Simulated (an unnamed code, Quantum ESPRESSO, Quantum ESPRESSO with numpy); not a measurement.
# CaS (Oldhamite): band edges in two programs, part 3 of 4

How far can the band-edge numbers of CaS (Oldhamite) be trusted? Compute them twice, with different programs.

Quantum ESPRESSO 7.5 and the unnamed code; DFT PBE, scalar-relativistic, plane waves, GBRV ultrasoft pseudopotentials (the session's first sound run).

So far, gap on the ground-state mesh (eV): step 2 (ground state, Quantum ESPRESSO) 2.35.

The database entry behind the starting cell differs from later determinations by our own check (0.1 to 0.3 % short, probably kX units), so it need not match the best structure at ambient conditions.

### 6. Deformation potentials, Quantum ESPRESSO

Levels of different cells share no zero. Differences between bands need none; single edges are taken against the potential at the nuclei and a deep semicore band.

This step gave:

- bulk modulus: 60.3 GPa
- conduction volume potential: 5.813 eV, from the deepest semicore band
- valence volume potential: 3.555 eV, from the deepest semicore band
- C11: 131.3 GPa
- C12: 24.7 GPa
- C44: 33.8 GPa
- shear deformation potential b: -0.249 eV (Bir-Pikus, valence band at Γ)
- shear deformation potential d: -2.968 eV (Bir-Pikus, valence band at Γ)
- Ξu of the X valleys: 0.546 eV, Herring-Vogt Xi_u of that conduction valley
- effective acoustic potentials: 5.83, 5.01 eV, electrons and holes, as the scattering model takes them: the volume part, with a shear part where a uniaxial potential or b and d were obtained; below cubic symmetry the r.m.s. over the strain directions that were run, each counted once
- volume deformation potential of the gap: 2.259 eV, dE_gap/dlnV
- pressure coefficient of the gap: -37.4 meV/GPa

Central differences at +-0.01; hydro per unit volume strain; trig: xy = yz = xz; mean over a degenerate set; potential at the nuclei: smooth potential under a Gaussian of 0.2 Å, mean over atoms; neither reference gives absolute potentials. Deformation, by row:

| strain | band | point | kx (Å⁻¹) | ky (Å⁻¹) | kz (Å⁻¹) | dE/d(strain), from the electrostatic potential at the nuclei (eV) | the same from the deepest semicore band (eV) | lowest branch less the mean (eV) | highest branch less the mean (eV) |
| --- | --- | --- | --- | --- | --- | --- | --- | --- | --- |
| hydro | conduction | X | -1.105 | 0 | 0 | 4.359 | 5.813 | - | - |
| hydro | valence | Γ | 0 | 0 | 0 | 2.1 | 3.555 | 0 | 0 |
| zz | conduction | X | -1.105 | 0 | 0 | 4.177 | 5.634 | - | - |
| zz | conduction | X | 0 | 0 | -1.105 | 4.724 | 6.18 | - | - |
| zz | valence | Γ | 0 | 0 | 0 | 2.099 | 3.556 | -0.499 | 0.249 |
| trig | conduction | X | -1.105 | 0 | 0 | -0.019 | -0.015 | - | - |
| trig | valence | Γ | 0 | 0 | 0 | 0.004 | 0.008 | -10.28 | 5.14 |

One per cent more volume, by uniform scaling, moves the gap of 2.35 eV by +23 meV.

### 7. Zone-centre phonons and dielectric response, Quantum ESPRESSO

The response to fields and displacements at Γ gives ε∞, the Born charges and the optical modes.

This step: DFT PBE, scalar-relativistic, plane waves, GBRV ultrasoft pseudopotentials (Quantum ESPRESSO 7.5).

File ph.in:

```
phonons
&INPUTPH
  prefix = 'x'
  outdir = './tmp'
  fildyn = 'g.dyn'
  tr2_ph = 1.0d-16
  epsil  = .true.
/
0.000000000 0.000000000 0.000000000
```

File scf.in:

```
&CONTROL
  calculation = 'scf'
  prefix      = 'x'
  outdir      = './tmp'
  pseudo_dir  = './pseudo'
  tprnfor     = .true.
  tstress     = .true.
/
&SYSTEM
  ibrav       = 0
  nat         = 2
  ntyp        = 2
  ecutwfc     = 40.0
  ecutrho     = 240.0
  occupations = 'fixed'
  nbnd        = 10
/
&ELECTRONS
  conv_thr         = 1.0d-12
  mixing_beta      = 0.7
  electron_maxstep = 100
/
ATOMIC_SPECIES
 Ca     40.0780  Ca.upf
 S      32.0600  S.upf
CELL_PARAMETERS angstrom
     0.000000000    2.843000000    2.843000000
     2.843000000    0.000000000    2.843000000
     2.843000000    2.843000000    0.000000000
ATOMIC_POSITIONS crystal
 Ca     0.000000000   0.000000000   0.000000000
 S      0.500000000   0.500000000   0.500000000
K_POINTS automatic
 8 8 8 0 0 0
```

The run is started by

```bash
OMP_NUM_THREADS=1 mpirun -n 4 ph.x -nk 4 -in ph.in > ph.out
```

The log of the run:

```text
[banner, memory and clock lines left out]
Program PHONON v.7.5

     ./tmp/x.save/

     IMPORTANT: XC functional enforced from input :
     Exchange-correlation= PBE
                           (   1   4   3   4   0   0   0)
     Any further DFT definition will be discarded
     Please, verify this is what you really want

     G-vector sticks info

     Check: negative core charge=   -0.000001
     Reading collected, re-writing distributed wavefunctions in ./tmp/

     Number and degeneracy of irreps per q-point
       N         xq(1)         xq(2)         xq(3)   N irreps
       1   0.000000000   0.000000000   0.000000000       2
        3   3

     Calculation of q =    0.0000000   0.0000000   0.0000000

     phonons

     bravais-lattice index     =            0
     lattice parameter (alat)  =       7.5979  a.u.
     unit-cell volume          =     310.1396 (a.u.)^3
     number of atoms/cell      =            2
     number of atomic types    =            2
     kinetic-energy cut-off    =      40.0000  Ry
     charge density cut-off    =     240.0000  Ry
     convergence threshold     =      1.0E-16
     beta                      =       0.7000
     number of iterations used =            4
     Exchange-correlation= PBE
                           (   1   4   3   4   0   0   0)

     celldm(1)=    7.59785  celldm(2)=    0.00000  celldm(3)=    0.00000
     celldm(4)=    0.00000  celldm(5)=    0.00000  celldm(6)=    0.00000

     crystal axes: (cart. coord. in units of alat)
               a(1) = (  0.0000  0.7071  0.7071 )
               a(2) = (  0.7071  0.0000  0.7071 )
               a(3) = (  0.7071  0.7071  0.0000 )

     reciprocal axes: (cart. coord. in units 2 pi/alat)
               b(1) = ( -0.7071  0.7071  0.7071 )
               b(2) = (  0.7071 -0.7071  0.7071 )
               b(3) = (  0.7071  0.7071 -0.7071 )

     Atoms inside the unit cell:

     Cartesian axes

     site n.  atom      mass           positions (alat units)
        1  Ca     40.0780   tau(    1) = (    0.00000    0.00000    0.00000  )
        2  S      32.0600   tau(    2) = (    0.70711    0.70711    0.70711  )

     Computing dynamical matrix for
                    q = (   0.0000000   0.0000000   0.0000000 )

     49 Sym.Ops. (with q -> -q+G )

     G cutoff =  350.9401  (  19579 G-vectors)     FFT grid: ( 40, 40, 40)
     G cutoff =  233.9600  (  10657 G-vectors)  smooth grid: ( 32, 32, 32)
     number of k points=    29
                       cart. coord. in units 2pi/alat
        k(    1) = (   0.0000000   0.0000000   0.0000000), wk =   0.0039062
        k(    2) = (   0.0883883   0.0883883  -0.0883883), wk =   0.0312500
        k(    3) = (   0.1767767   0.1767767  -0.1767767), wk =   0.0312500
        k(    4) = (   0.2651650   0.2651650  -0.2651650), wk =   0.0312500
        k(    5) = (  -0.3535534  -0.3535534   0.3535534), wk =   0.0156250
        k(    6) = (   0.1767767   0.0000000   0.0000000), wk =   0.0234375
        k(    7) = (   0.2651650   0.0883883  -0.0883883), wk =   0.0937500
        k(    8) = (   0.3535534   0.1767767  -0.1767767), wk =   0.0937500
        k(    9) = (  -0.2651650  -0.4419417   0.4419417), wk =   0.0937500
        k(   10) = (  -0.1767767  -0.3535534   0.3535534), wk =   0.0937500
        k(   11) = (  -0.0883883  -0.2651650   0.2651650), wk =   0.0937500
        k(   12) = (   0.0000000  -0.1767767   0.1767767), wk =   0.0468750
        k(   13) = (   0.3535534   0.0000000   0.0000000), wk =   0.0234375
        k(   14) = (   0.4419417   0.0883883  -0.0883883), wk =   0.0937500
        k(   15) = (  -0.1767767  -0.5303301   0.5303301), wk =   0.0937500
        k(   16) = (  -0.0883883  -0.4419417   0.4419417), wk =   0.0937500
[...]
k(   22) = (   0.3535534   0.1767767   0.0000000), wk =   0.0937500
        k(   23) = (  -0.2651650  -0.4419417   0.6187184), wk =   0.1875000
        k(   24) = (  -0.1767767  -0.3535534   0.5303301), wk =   0.0937500
        k(   25) = (  -0.1767767  -0.5303301   0.7071068), wk =   0.0937500
        k(   26) = (  -0.0883883  -0.4419417   0.6187184), wk =   0.1875000
        k(   27) = (   0.0000000  -0.3535534   0.5303301), wk =   0.0937500
        k(   28) = (  -0.7071068   0.1767767  -0.0000000), wk =   0.0468750
        k(   29) = (  -0.7071068   0.3535534   0.0000000), wk =   0.0234375

     PseudoPot. # 1 for Ca read from file:
     ./pseudo/Ca.upf
     Pseudo is Ultrasoft + core correction, Zval = 10.0
     Using radial grid of  845 points,  6 beta functions with:
                l(1) =   0
                l(2) =   0
                l(3) =   1
                l(4) =   1
                l(5) =   2
                l(6) =   2
     Q(r) pseudized with  8 coefficients,  rinner =    1.500   1.500   1.500
                                                       1.500   1.500

     PseudoPot. # 2 for S  read from file:
     ./pseudo/S.upf
     Pseudo is Ultrasoft + core correction, Zval =  6.0
     Using radial grid of  907 points,  6 beta functions with:
                l(1) =   0
                l(2) =   0
                l(3) =   1
                l(4) =   1
                l(5) =   2
                l(6) =   2
     Q(r) pseudized with  8 coefficients,  rinner =    1.300   1.300   1.300
                                                       1.300   1.300

     Mode symmetry, O_h (m-3m)  point group:

     Electric field:
     Dielectric constant
     Born effective charges as d Force / d E

     Atomic displacements:
     There are    2 irreducible representations

     Representation     1      3 modes -  To be done

     Representation     2      3 modes -  To be done

     Alpha used in Ewald sum =   2.4000

     Electric Fields Calculation

      thresh= 1.000E-02 alpha_mix =  0.700 |ddv_scf|^2 =  2.308E-07

      thresh= 4.804E-05 alpha_mix =  0.700 |ddv_scf|^2 =  3.103E-08

      thresh= 1.762E-05 alpha_mix =  0.700 |ddv_scf|^2 =  1.080E-09

      thresh= 3.287E-06 alpha_mix =  0.700 |ddv_scf|^2 =  7.200E-11

      thresh= 8.485E-07 alpha_mix =  0.700 |ddv_scf|^2 =  3.627E-13

      thresh= 6.023E-08 alpha_mix =  0.700 |ddv_scf|^2 =  2.199E-15

      thresh= 4.689E-09 alpha_mix =  0.700 |ddv_scf|^2 =  1.294E-16

      thresh= 1.137E-09 alpha_mix =  0.700 |ddv_scf|^2 =  1.201E-18

     End of electric fields calculation

          Dielectric constant in cartesian axis

          (       5.025649305       0.000000000       0.000000000 )
          (      -0.000000000       5.025649305       0.000000000 )
          (       0.000000000       0.000000000       5.025649305 )

          Effective charges (d Force / dE) in cartesian axis without acoustic sum rule applied (asr)

           atom    1  Ca    Mean Z*:        2.36284
      Ex  (        2.36284        0.00000        0.00000 )
      Ey  (        0.00000        2.36284        0.00000 )
      Ez  (       -0.00000        0.00000        2.36284 )
           atom    2  S     Mean Z*:       -2.36500
      Ex  (       -2.36500        0.00000       -0.00000 )
      Ey  (        0.00000       -2.36500       -0.00000 )
      Ez  (       -0.00000       -0.00000       -2.36500 )

          Effective charges Sum: Mean:       -0.00216
             -0.00216        0.00000       -0.00000
              0.00000       -0.00216        0.00000
             -0.00000        0.00000       -0.00216

          Effective charges (d Force / dE) in cartesian axis with asr applied:
           atom    1  Ca    Mean Z*:        2.36392
      E*x (        2.36392        0.00000        0.00000 )
      E*y (        0.00000        2.36392        0.00000 )
      E*z (        0.00000        0.00000        2.36392 )
           atom    2  S     Mean Z*:       -2.36392
      E*x (       -2.36392       -0.00000       -0.00000 )
      E*y (       -0.00000       -2.36392       -0.00000 )
      E*z (       -0.00000       -0.00000       -2.36392 )

     Representation #   1 modes #   1   2   3

     Self-consistent Calculation

      thresh= 1.000E-02 alpha_mix =  0.700 |ddv_scf|^2 =  1.876E-07

      thresh= 4.332E-05 alpha_mix =  0.700 |ddv_scf|^2 =  2.759E-08

      thresh= 1.661E-05 alpha_mix =  0.700 |ddv_scf|^2 =  3.603E-10

      thresh= 1.898E-06 alpha_mix =  0.700 |ddv_scf|^2 =  1.809E-11

      thresh= 4.253E-07 alpha_mix =  0.700 |ddv_scf|^2 =  1.523E-13

      thresh= 3.903E-08 alpha_mix =  0.700 |ddv_scf|^2 =  7.616E-16

      thresh= 2.760E-09 alpha_mix =  0.700 |ddv_scf|^2 =  6.212E-17

     End of self-consistent calculation

     Convergence has been achieved

     Representation #   2 modes #   4   5   6

     Self-consistent Calculation

      thresh= 1.000E-02 alpha_mix =  0.700 |ddv_scf|^2 =  1.172E-06

      thresh= 1.083E-04 alpha_mix =  0.700 |ddv_scf|^2 =  1.717E-07

      thresh= 4.144E-05 alpha_mix =  0.700 |ddv_scf|^2 =  1.152E-09

      thresh= 3.394E-06 alpha_mix =  0.700 |ddv_scf|^2 =  6.506E-11

      thresh= 8.066E-07 alpha_mix =  0.700 |ddv_scf|^2 =  8.852E-13

      thresh= 9.408E-08 alpha_mix =  0.700 |ddv_scf|^2 =  4.124E-15

      thresh= 6.422E-09 alpha_mix =  0.700 |ddv_scf|^2 =  3.254E-16

      thresh= 1.804E-09 alpha_mix =  0.700 |ddv_scf|^2 =  5.920E-19

     End of self-consistent calculation

     Convergence has been achieved

     Number of q in the star =    1
     List of q in the star:
          1   0.000000000   0.000000000   0.000000000

          Dielectric constant in cartesian axis

          (       5.025649305       0.000000000       0.000000000 )
          (      -0.000000000       5.025649305       0.000000000 )
          (       0.000000000       0.000000000       5.025649305 )

          Effective charges (d Force / dE) in cartesian axis without acoustic sum rule applied (asr)

           atom    1  Ca    Mean Z*:        2.36284
      Ex  (        2.36284        0.00000        0.00000 )
      Ey  (        0.00000        2.36284        0.00000 )
      Ez  (       -0.00000        0.00000        2.36284 )
           atom    2  S     Mean Z*:       -2.36500
      Ex  (       -2.36500        0.00000       -0.00000 )
      Ey  (        0.00000       -2.36500       -0.00000 )
      Ez  (       -0.00000       -0.00000       -2.36500 )

          Effective charges Sum: Mean:       -0.00216
             -0.00216        0.00000       -0.00000
              0.00000       -0.00216        0.00000
             -0.00000        0.00000       -0.00216

          Effective charges (d Force / dE) in cartesian axis with asr applied:
           atom    1  Ca    Mean Z*:        2.36392
      E*x (        2.36392        0.00000        0.00000 )
      E*y (        0.00000        2.36392        0.00000 )
      E*z (        0.00000        0.00000        2.36392 )
           atom    2  S     Mean Z*:       -2.36392
      E*x (       -2.36392       -0.00000       -0.00000 )
      E*y (       -0.00000       -2.36392       -0.00000 )
      E*z (       -0.00000       -0.00000       -2.36392 )

     Diagonalizing the dynamical matrix

     q = (    0.000000000   0.000000000   0.000000000 )

 **************************************************************************
     freq (    1) =      -0.202265 [THz] =      -6.746837 [cm-1]
     freq (    2) =      -0.202265 [THz] =      -6.746837 [cm-1]
     freq (    3) =      -0.202265 [THz] =      -6.746837 [cm-1]
     freq (    4) =       6.629058 [THz] =     221.121580 [cm-1]
     freq (    5) =       6.629058 [THz] =     221.121580 [cm-1]
     freq (    6) =       6.629058 [THz] =     221.121580 [cm-1]
 **************************************************************************

     Mode symmetry, O_h (m-3m)  point group:

     freq (   1-   3) =         -6.7  [cm-1]   --> T_1u G_15  G_4- I
     freq (   4-   6) =        221.1  [cm-1]   --> T_1u G_15  G_4- I
```

Numbers from this step:

| Property | Result |
| --- | --- |
| Γ frequencies | -6.75, -6.75, -6.75, 221.1, 221.1, 221.1 cm⁻¹ (negative: imaginary), no sum rule, no LO-TO term |
| Γ symmetry | T_1u G_15 G_4- I, T_1u G_15 G_4- I, T_1u G_15 G_4- I, T_1u G_15 G_4- I, T_1u G_15 G_4- I, T_1u G_15 G_4- I |

ε∞:

```
5.03 0.00 0.00
0.00 5.03 0.00
0.00 0.00 5.03
```

Born charge (rows field, columns displacement), before the sum rule (e), principal values of the symmetric part by kind of site:

| atom | atoms with these values | low | middle | high | mean |
| --- | --- | --- | --- | --- | --- |
| Ca1 | 1 | 2.36 | 2.36 | 2.36 | 2.36 |
| S2 | 1 | -2.37 | -2.37 | -2.37 | -2.37 |

In full for Ca1:

```
2.36 0.00 0.00
0.00 2.36 0.00
0.00 0.00 2.36
```

Normalised displacements of the dynamical-matrix file; no sum rule. Modes at Γ, with each element's share of the kinetic energy (negative means imaginary):

| mode | frequency (cm⁻¹) | symmetry | Ca % | S % |
| --- | --- | --- | --- | --- |
| 1 | -6.7 | T_1u G_15 G_4- I | 55 | 45 |
| 2 | -6.7 | T_1u G_15 G_4- I | 55 | 45 |
| 3 | -6.7 | T_1u G_15 G_4- I | 55 | 45 |
| 4 | 221.1 | T_1u G_15 G_4- I | 45 | 55 |
| 5 | 221.1 | T_1u G_15 G_4- I | 45 | 55 |
| 6 | 221.1 | T_1u G_15 G_4- I | 45 | 55 |

Displacements in mode 6 (221.1 cm⁻¹), the largest set to 1:
```
Ca1  0.19 -0.20 -0.80
S2  -0.23  0.25  1.00
```

The ε∞ is isotropic, 5.03. Mean Born charge (rows field, columns displacement), before the sum rule: Ca1 2.36, S2 -2.37 e.

### 8. Modes, infrared intensities and the static constant, Quantum ESPRESSO

The dynamical matrix is diagonalised with the sum rule, and the modes' dipoles give the ionic part of the static constant.

File dynmat.in:

```
&INPUT
  fildyn = 'g.dyn'
  asr    = 'simple'
  fileig = 'dynmat.eig'
  lperm  = .true.
/
```

The run is started by

```bash
dynmat.x -in dynmat.in > dynmat.out
```

The log of the run:

```text
[banner, memory and clock lines left out]
Program DYNMAT v.7.5

     Reading Dynamical Matrix from file g.dyn
     ...Force constants read
     ...epsilon and Z* read
     A direction for q was not specified:TO-LO splitting will be absent

     Polarizability (A^3 units)
     multiply by 0.427007 for Clausius-Mossotti correction
        14.722673   -0.000000    0.000000
         0.000000   14.722673    0.000000
         0.000000    0.000000   14.722673

     IR activities are in (D/A)^2/amu units

# mode   [cm-1]    [THz]      IR
    1     -0.00   -0.0000    0.0000
    2     -0.00   -0.0000    0.0000
    3     -0.00   -0.0000    0.0000
    4    221.27    6.6334    7.2382
    5    221.27    6.6334    7.2382
    6    221.27    6.6334    7.2382

Electronic dielectric permittivity tensor (relative, adimensional)
         5.025649   -0.000000    0.000000
         0.000000    5.025649    0.000000
         0.000000    0.000000    5.025649

 ... with zone-center polar mode contributions
        11.886695    0.000000    0.000000
         0.000000   11.886695    0.000000
         0.000000    0.000000   11.886695
```

This step gave:

```yaml
frequencies: 0, 0, 0, 221.3, 221.3, 221.3 cm⁻¹
```

Unit eigenvectors of the mass-weighted matrix after the sum rule; no LO-TO term. Modes at Γ, with each element's share of the kinetic energy:

| mode | frequency (cm⁻¹) | symmetry | Ca % | S % |
| --- | --- | --- | --- | --- |
| 1 | 0.0 | T_1u G_15 G_4- I | 56 | 44 |
| 2 | 0.0 | T_1u G_15 G_4- I | 56 | 44 |
| 3 | 0.0 | T_1u G_15 G_4- I | 56 | 44 |
| 4 | 221.3 | T_1u G_15 G_4- I | 44 | 56 |
| 5 | 221.3 | T_1u G_15 G_4- I | 44 | 56 |
| 6 | 221.3 | T_1u G_15 G_4- I | 44 | 56 |

Each mode apart, no LO-TO term. Lines of the infrared spectrum (strongest = 100):

| position (cm⁻¹) | lines merged | label | IR intensity, relative |
| --- | --- | --- | --- |
| 221 | 3 | T_1u G_15 G_4- I | 100 |

ε₀ (ions relaxed, fixed cell):

```
11.89  0.00  0.00
 0.00 11.89  0.00
 0.00  0.00 11.89
```

The highest mode in this list at Γ, 221.3 cm⁻¹, has its largest share on S (56 % of the kinetic energy). The infrared spectrum is led by the line at 221 cm⁻¹ (T_1u G_15 G_4- I).

[end of part 3 of 4]

[Launcher and loader lines and one remark on files are left out of these logs.]

[Logs are printed without paths, hosts, clocks, repeated set-up lines and the standing remarks that a program may print on its own settings, such as how far it seeks lower states.]

[Hosts, paths, dates, database ids (printed as entryN), source tags and the programs' standing remarks are cut or masked in the printed files.]
